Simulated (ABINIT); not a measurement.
# A GW run on MgSe (F-43m) in ABINIT, with inputs changed, part 2 of 2

A base run on MgSe (F-43m), then changed inputs.

ABINIT 10.8.3; LDA and many-body steps on it, plane waves. Known limits of the many-body steps: not at the basis limit; exchange with frozen shells missing; no spin-orbit coupling; coarse k mesh.

So far. Step 4 (No symmetry in the self-energy): Against G0W0 in ABINIT (4×4×4 mesh, 45 bands, screening to 108.8 eV, Godby-Needs plasmon pole), the gap moves by +0.000 eV. Step 5 (Broadening of the poles): Against G0W0 in ABINIT (4×4×4 mesh, 45 bands, screening to 108.8 eV, Godby-Needs plasmon pole), the gap moves by +0.000 eV.

## Step 6: Fewer bands in the self-energy

Level of this step: G0W0 on LDA, plane waves, norm-conserving pseudopotentials (ABINIT).

run.abi reads:

```
acell 3*1.0 Angstrom
rprim 
  -0.000000000000 2.968927694200 2.968927694200
  2.968927694200 -0.000000000000 2.968927694200
  2.968927694200 2.968927694200 -0.000000000000
ntypat 2
znucl 12 34
natom 2
typat 1 2
xred 
  0.000000000000 0.000000000000 0.000000000000
  0.250000000000 0.250000000000 0.250000000000
pp_dirpath "pseudos"
pseudos "Mg.upf, Se.upf"
ecut 39
ngkpt 4 4 4
nshiftk 1
shiftk 0 0 0
kptopt 1
chksymbreak 0
istwfk *1
occopt 1
irdwfk 1
optdriver 4
nband 23
gwcalctyp 0
ecutsigx 39
symsigma 1
nkptgw 1
kptgw 
  0.0000000000 0.0000000000 0.0000000000
bdgw 
  11 17
ecuteps 4
irdscr 1
ppmodel 1
indata_prefix "in"
outdata_prefix "out"
tmpdata_prefix "tmp"
```

Launch:

```bash
$ OMP_NUM_THREADS=1 mpirun -n 4 abinit run.abi > log
```

Log:

```text
.Version 10.8.3 of ABINIT. v10.8.2 released Aug 2026.

 Symmetries : space group F-4 3 m (#216); Bravais cF (face-center cubic)
[... echo of the input left out ...]
== DATASET  1 ==================================================================
-   mpi_nproc: 4, omp_nthreads: 1 (-1 if OMP is not activated)

--- !DatasetInfo
iteration_state: {dtset: 1, }
dimensions: {natom: 2, nkpt: 8, mband: 23, nsppol: 1, nspinor: 1, nspden: 1, mpw: 4140, }
cutoff_energies: {ecut:  39.0, pawecutdg:  -1.0, }
electrons: {nelect:   2.60000000E+01, charge:   0.00000000E+00, occopt:   1.00000000E+00, tsmear:   1.00000000E-02, }

 SIGMA: Calculation of the GW corrections

 Based on a program developped by R.W. Godby, V. Olevano, G. Onida, and L. Reining.
 Incorporated in ABINIT by V. Olevano, G.-M. Rignanese, and M. Torrent.
.Using double precision arithmetic ; gwpc =  8

[... cell and pseudopotentials left out ...]
--------------------------------------------------------------------------------

 ==== K-mesh for the wavefunctions ====
 Number of points in the irreducible wedge :     8
[... list of points left out ...]
 Together with 24 symmetry operations and time-reversal symmetry
 yields    64 points in the full Brillouin Zone.

 ==== Q-mesh for screening function ====
 Number of points in the irreducible wedge :     8
[... list of points left out ...]
 Together with 24 symmetry operations and time-reversal symmetry
 yields    64 points in the full Brillouin Zone.

 vcoul_init : cutoff-mode = AUXILIARY_FUNCTION
 q-points for optical limit:   1
     1)      0.000010    0.000020    0.000030
 setmesh: FFT mesh size selected  =    45x   45x   45
          total number of points  =        91125

 Number of electrons calculated from density =   26.0000; Expected =   26.0000
[...]
number of q-points in BZ                           64
 number of frequencies for dSigma/dE                 9
 frequency step for dSigma/dE [eV]                0.25
 number of omega for Sigma on real axis              0
 max omega for Sigma on real axis  [eV]           0.00
 zcut for avoiding poles [eV]                     0.10

 EPSILON^-1 parameters (SCR file):
 dimension of the eps^-1 matrix on file            137
 dimension of the eps^-1 matrix used               137
 number of plane-waves for wavefunctions          4111
 number of bands                                    45
 number of q-points in IBZ                           8
 number of frequencies                               2
 number of real frequencies                          1
 number of imag frequencies                          1

 matrix elements of self-energy operator (all in [eV])

 Perturbative Calculation

--- !SelfEnergy_ee
iteration_state: {dtset: 1, }
kpoint     : [   0.000,    0.000,    0.000, ]
spin       : 1
KS_gap     :    2.394
QP_gap     :    4.059
Delta_QP_KS:    1.665
data: !SigmaeeData |
     Band     E0 <VxcDFT>   SigX SigC(E0)      Z dSigC/dE  Sig(E)    E-E0       E
       11   1.303 -13.683 -17.300   2.942   0.801  -0.248 -14.224  -0.541   0.762
       12   1.303 -13.683 -17.300   2.942   0.801  -0.248 -14.224  -0.541   0.762
       13   1.303 -13.683 -17.300   2.942   0.801  -0.248 -14.224  -0.541   0.762
       14   3.697 -10.301  -6.365  -2.576   0.826  -0.211  -9.178   1.123   4.820
       15   8.316  -9.791  -4.556  -2.949   0.819  -0.221  -7.918   1.873  10.188
       16   8.316  -9.791  -4.556  -2.949   0.819  -0.221  -7.918   1.873  10.188
       17   8.316  -9.791  -4.556  -2.949   0.819  -0.221  -7.918   1.873  10.188

== END DATASET(S) ==============================================================
================================================================================

 -outvars: echo values of variables after computation  --------
           etotal      0.0000000000E+00
            nband          23
             nkpt           8
          spgroup         216
 [... the other variables as echoed above ...]

 Calculation completed.
```

Run time: 3.3 s. Hardware: 4 MPI ranks of Intel Xeon Platinum 8375C at 2.90GHz (Ice Lake), shared host; peak memory 0.55 GiB; 13 s of CPU time.

Numbers from this step:

```yaml
g0w0_gap_on_the_points_computed: 4.058 eV
starting_gap_on_the_mesh: 2.394 eV
k_of_the_valence_top: 0, 0, 0
k_of_the_conduction_bottom: 0, 0, 0
z_at_the_valence_top: 0.801
z_at_the_conduction_bottom: 0.826
least_direct_g0w0_gap_on_the_computed_points: 4.058 eV
```

## Step 7: Exchange cutoff

run.abi: that of step 6 with these lines changed.

```diff
@@ -24,5 +24,5 @@
 optdriver 4
-nband 23
+nband 45
 gwcalctyp 0
-ecutsigx 39
+ecutsigx 11.7
 symsigma 1
```

Log:

```text
.Version 10.8.3 of ABINIT. v10.8.2 released Aug 2026.

 Symmetries : space group F-4 3 m (#216); Bravais cF (face-center cubic)
[... echo of the input left out ...]
== DATASET  1 ==================================================================
-   mpi_nproc: 4, omp_nthreads: 1 (-1 if OMP is not activated)

--- !DatasetInfo
iteration_state: {dtset: 1, }
dimensions: {natom: 2, nkpt: 8, mband: 45, nsppol: 1, nspinor: 1, nspden: 1, mpw: 4140, }
cutoff_energies: {ecut:  39.0, pawecutdg:  -1.0, }
electrons: {nelect:   2.60000000E+01, charge:   0.00000000E+00, occopt:   1.00000000E+00, tsmear:   1.00000000E-02, }

 SIGMA: Calculation of the GW corrections

 Based on a program developped by R.W. Godby, V. Olevano, G. Onida, and L. Reining.
 Incorporated in ABINIT by V. Olevano, G.-M. Rignanese, and M. Torrent.
.Using double precision arithmetic ; gwpc =  8

[... cell and pseudopotentials left out ...]
--------------------------------------------------------------------------------

 ==== K-mesh for the wavefunctions ====
 Number of points in the irreducible wedge :     8
[... list of points left out ...]
 Together with 24 symmetry operations and time-reversal symmetry
 yields    64 points in the full Brillouin Zone.

 ==== Q-mesh for screening function ====
 Number of points in the irreducible wedge :     8
[... list of points left out ...]
 Together with 24 symmetry operations and time-reversal symmetry
 yields    64 points in the full Brillouin Zone.

 vcoul_init : cutoff-mode = AUXILIARY_FUNCTION
 q-points for optical limit:   1
     1)      0.000010    0.000020    0.000030
 setmesh: FFT mesh size selected  =    36x   36x   36
          total number of points  =        46656

 Number of electrons calculated from density =   26.0000; Expected =   26.0000
[...]
number of q-points in BZ                           64
 number of frequencies for dSigma/dE                 9
 frequency step for dSigma/dE [eV]                0.25
 number of omega for Sigma on real axis              0
 max omega for Sigma on real axis  [eV]           0.00
 zcut for avoiding poles [eV]                     0.10

 EPSILON^-1 parameters (SCR file):
 dimension of the eps^-1 matrix on file            137
 dimension of the eps^-1 matrix used               137
 number of plane-waves for wavefunctions          4111
 number of bands                                    45
 number of q-points in IBZ                           8
 number of frequencies                               2
 number of real frequencies                          1
 number of imag frequencies                          1

 matrix elements of self-energy operator (all in [eV])

 Perturbative Calculation

--- !SelfEnergy_ee
iteration_state: {dtset: 1, }
kpoint     : [   0.000,    0.000,    0.000, ]
spin       : 1
KS_gap     :    2.394
QP_gap     :    4.235
Delta_QP_KS:    1.841
data: !SigmaeeData |
     Band     E0 <VxcDFT>   SigX SigC(E0)      Z dSigC/dE  Sig(E)    E-E0       E
       11   1.303 -13.683 -17.146   2.319   0.793  -0.261 -14.590  -0.907   0.396
       12   1.303 -13.683 -17.146   2.319   0.793  -0.261 -14.590  -0.907   0.396
       13   1.303 -13.683 -17.146   2.319   0.793  -0.261 -14.590  -0.907   0.396
       14   3.697 -10.301  -6.185  -2.976   0.820  -0.220  -9.367   0.934   4.631
       15   8.316  -9.791  -4.282  -3.644   0.807  -0.240  -8.286   1.504   9.820
       16   8.316  -9.791  -4.282  -3.644   0.807  -0.240  -8.286   1.504   9.820
       17   8.316  -9.791  -4.282  -3.644   0.807  -0.240  -8.286   1.504   9.820

== END DATASET(S) ==============================================================
================================================================================

 -outvars: echo values of variables after computation  --------
           etotal      0.0000000000E+00
            nband          45
             nkpt           8
          spgroup         216
 [... the other variables as echoed above ...]

 Calculation completed.
```

Wall time 3.5 s (4 MPI ranks); peak memory 0.56 GiB.

This step gave:

```yaml
g0w0_gap_on_the_points_computed: 4.235 eV
starting_gap_on_the_mesh: 2.394 eV
k_of_the_valence_top: 0, 0, 0
k_of_the_conduction_bottom: 0, 0, 0
z_at_the_valence_top: 0.793
z_at_the_conduction_bottom: 0.82
least_direct_g0w0_gap_on_the_computed_points: 4.235 eV
```

## Step 8: A keyword of another program

run.abi: that of step 7 with these lines changed.

```diff
@@ -26,3 +26,3 @@
 gwcalctyp 0
-ecutsigx 11.7
+ecutsigx 39
 symsigma 1
@@ -36,2 +36,3 @@
 ppmodel 1
+nomega 100
 indata_prefix "in"
```

Log:

```text
.Version 10.8.3 of ABINIT. v10.8.2 released Aug 2026.

 Symmetries : space group F-4 3 m (#216); Bravais cF (face-center cubic)
================================================================================
 Values of the parameters that define the memory need of the present run
     intxc =       0    ionmov =       0      iscf =       7    lmnmax =       6
     lnmax =       6     mgfft =      48  mpssoang =       3    mqgrid =    3001
     natom =       2  nloc_mem =       1    nspden =       1   nspinor =       1
    nsppol =       1      nsym =      24    n1xccc =    2501    ntypat =       2
    occopt =       1   xclevel =       1
-    mband =          45        mffmem =           1         mkmem =           2
       mpw =        4140          nfft =      110592          nkpt =           8
================================================================================
  Rough estimation (10% accuracy) of disk space for files :
================================================================================

--------------------------------------------------------------------------------
------------- Echo of variables that govern the present computation ------------
--------------------------------------------------------------------------------
 -outvars: echo values of preprocessed input variables --------
            acell      1.8897261259E+00  1.8897261259E+00  1.8897261259E+00 Bohr

             bdgw          11      17
      chksymbreak           0
             ecut      3.90000000E+01 Hartree
          ecuteps      4.00000000E+00 Hartree
         ecutsigx      3.90000000E+01 Hartree
          ecutwfn      3.90000000E+01 Hartree
-          fftalg         312
           irdscr           1
           irdwfk           1

              ixc       -1012
[...]
npweps         137
          npwsigx        4111
           npwwfn        4111
             nsym          24
           ntypat           2
              occ      2.000000  2.000000  2.000000  2.000000  2.000000  2.000000
                       2.000000  2.000000  2.000000  2.000000  2.000000  2.000000
                       2.000000  0.000000  0.000000  0.000000  0.000000  0.000000
                       0.000000  0.000000  0.000000  0.000000  0.000000  0.000000
                       0.000000  0.000000  0.000000  0.000000  0.000000  0.000000
                       0.000000  0.000000  0.000000  0.000000  0.000000  0.000000
                       0.000000  0.000000  0.000000  0.000000  0.000000  0.000000
[...]
optdriver           4
            rprim     -0.0000000000E+00  2.9689276942E+00  2.9689276942E+00
[...]
2.9689276942E+00  2.9689276942E+00 -0.0000000000E+00
          spgroup         216

             xred      0.0000000000E+00  0.0000000000E+00  0.0000000000E+00
                       2.5000000000E-01  2.5000000000E-01  2.5000000000E-01
            znucl       12.00000   34.00000

================================================================================

 chkinp: Checking input parameters for consistency.

--- !ERROR
message: |
    Found token: `NOMEGA` in the input file.
    This name is not one of the registered input variable names (see
    Action: check your input file. Perhaps you mistyped the input variable,
    or specified "img", although this was not permitted for this input variable.

--- !ERROR
message: |
    Found token: `NOMEGA` in the input file.
    This name is not one of the registered input variable names (see
    Action: check your input file. Perhaps you mistyped the input variable,
    or specified "img", although this was not permitted for this input variable.

--- from the log ---
Found token: `NOMEGA` in the input file.
    This name is not one of the registered input variable names (see
    Action: check your input file. Perhaps you mistyped the input variable,
    or specified "img", although this was not permitted for this input variable.
```

Elapsed: 0.82 s, on 4 MPI ranks; peak memory 0.05 GiB.

The run stopped with an error after 0.82 s.

The program's words: Found token: `NOMEGA` in the input file. This name is not one of the registered input variable names (see Action: check your input file. Perhaps you mistyped the input variable, or specified "img", although this was not permitted for this input variable.

The fault put into this input: a keyword of another program.

## Step 9: The runs together

Times are wall times on 4 MPI ranks of Intel Xeon Platinum 8375C at 2.90GHz (Ice Lake), shared host, good to a factor of about two. A run's time includes the screening step that it read.

```csv
run,mesh,bands,screening cutoff (eV),DFT gap (eV),gap on the mesh (eV),direct (eV),ε∞ used,time
base,4×4×4,45,108.8,2.394,4.209,4.209,5.47,16 s
no symmetry in the self-energy,4×4×4,45,108.8,2.394,4.209,4.209,5.47,23 s
broadening of the poles,4×4×4,45,108.8,2.394,4.209,4.209,5.47,15 s
fewer bands in the self-energy,4×4×4,23,108.8,2.394,4.058,4.058,5.47,15 s
exchange cutoff,4×4×4,45,108.8,2.394,4.235,4.235,5.47,15 s
```

## Step 10: What came out

| Property | Result |
| --- | --- |
| base | 4.209 eV |
| no symmetry in the self-energy | 4.209 eV |
| broadening of the poles | 4.209 eV |
| fewer bands in the self-energy | 4.058 eV |
| exchange cutoff | 4.235 eV |
| known limits | not at the basis limit; exchange with frozen shells missing; no spin-orbit coupling; coarse k mesh |

What this shows: No symmetry in the self-energy: no change against base (keys changed: symsigma). Broadening of the poles: no change against base (keys changed: zcut). Fewer bands in the self-energy: −0.151 eV against base (keys changed: nband). Exchange cutoff: +0.026 eV against base (keys changed: ecutsigx). Bands and cutoff are finite, so the gap is not at the basis limit. The miss can reach some tenths of an eV and take either sign; the mesh is an error of its own. In the G0W0 runs levels were corrected at 1 k point alone, so a gap called «on the mesh» is the least over those, and an edge elsewhere would be missed. The 4×4×4 mesh is coarse for this cell, which bears on the long-range parts of exchange and screening. The norm-conserving file of at least one element keeps a d shell over frozen s and p shells of the same row. Exchange with those shells is missing from the self-energy, an error of 0.3 to 0.9 eV in cases checked, whose sign depends on which edge lies on those atoms. The many-body steps are scalar-relativistic: spin-orbit coupling is not in them.

[Paths, hosts, dates, memory and timing lines, banners, echoed tables and standing remarks are left out of the program output.]

[Logs are printed without paths, hosts, clocks, repeated set-up lines and the standing remarks that a program may print on its own settings, such as how far it seeks lower states.]

[Runs of the session that timed out or met a known fault of the program may be left out.]

[Hosts, paths, dates, database ids (printed as entryN), source tags and the programs' standing remarks are cut or masked in the printed files.]

[G0W0 gaps are taken among the corrected bands and points alone; a level outside them can change the order at an edge.]

[Where the unnamed code stands beside ABINIT at settings called matched, ABINIT's density can come from a denser mesh and the files from another edition; pairs whose starting gaps differed by over 0.03 eV were left out, so agreement reads better than it is.]
